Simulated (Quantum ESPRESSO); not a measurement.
Computed results, one entry a study. Some values are withheld and marked by numbers in brackets.

```
Angle-resolved view of monolayer T-CdBr2, strain +1 %
1.0
     3.98950    0.00000    0.00000
    -1.99475    3.45501    0.00000
     0.00000    0.00000   18.11167
Br Cd
2 1
Direct
  0.33333 0.66667 0.58539
  0.00000 0.00000 0.41461
  0.66667 0.33333 0.50000
# method: DFT, PBEsol, plane waves, ultrasoft GBRV pseudopotentials, scalar-relativistic
# program: Quantum ESPRESSO 7.5
# settings of one run: cutoff 544.2 eV, 6×6×1 k-mesh, fd occupations, smearing width 0.02 eV, gbrv-pbesol-1.5, 21 bands, spectral half width 0.15 eV, supercell matrix ([1, 0, 0], [0, 1, 0], [0, 0, 1]), primitive lattice ([3.9895, 0.0, 0.0], [-1.99475, 3.455007, 0.0], [0.0, 0.0, 18.111667]) Å, weights of the smooth orbitals' plane-wave coefficients, renormalised
# notes: Spin–orbit coupling is left out, which matters for the heavy atoms here. The affinity uses the Kohn–Sham gap, which is too small, so the true affinity is lower and the true ionisation potential usually higher.
# ionisation potential: 7.21 eV
# electron affinity (Kohn–Sham): [1]
```

Q: Give the missing entries.

[1] electron affinity (Kohn–Sham) (CdBr2): 3.92 eV. The valence top of monolayer T-CdBr2, strain +1 % lies 7.21 eV below the vacuum and the lowest empty level 3.92 eV.

Measured cost of this study's runs, whether or not they are used above (CdBr2, 3 atoms, cutoff 544.2 eV), on shared hosts:

| program | run | level | k-mesh | hardware | wall time |
| --- | --- | --- | --- | --- | --- |
| Quantum ESPRESSO's pw.x | relaxation of atoms | PBEsol+D3(BJ) | 6×6×1 | 8 MPI ranks of Arm Neoverse V1 | 37 s |
| Quantum ESPRESSO's pw.x | SCF | PBEsol | 6×6×1 | 4 MPI ranks of Arm Neoverse V1 | 24 s |
| Quantum ESPRESSO's pp.x and average.x | post-processing | PBEsol | 6×6×1 | 1 thread of Arm Neoverse V1 | 2.2 s |
| Quantum ESPRESSO's pw.x | bands at fixed density | PBEsol | – | 4 MPI ranks of Arm Neoverse V1 | 81 s |

Each time is that of one step. Some steps read the files of earlier runs, which need not all be listed here.

[Logs are printed without paths, hosts, clocks, repeated set-up lines and the standing remarks that a program may print on its own settings, such as how far it seeks lower states.]

[Hosts, paths, dates, database ids (printed as entryN), source tags and the programs' standing remarks are cut or masked in the printed files.]

[Maps of the electrostatic potential energy from the unnamed code leave out the sawtooth potential of an applied field or a dipole correction, so their vacuum need not be flat; work functions include it.]
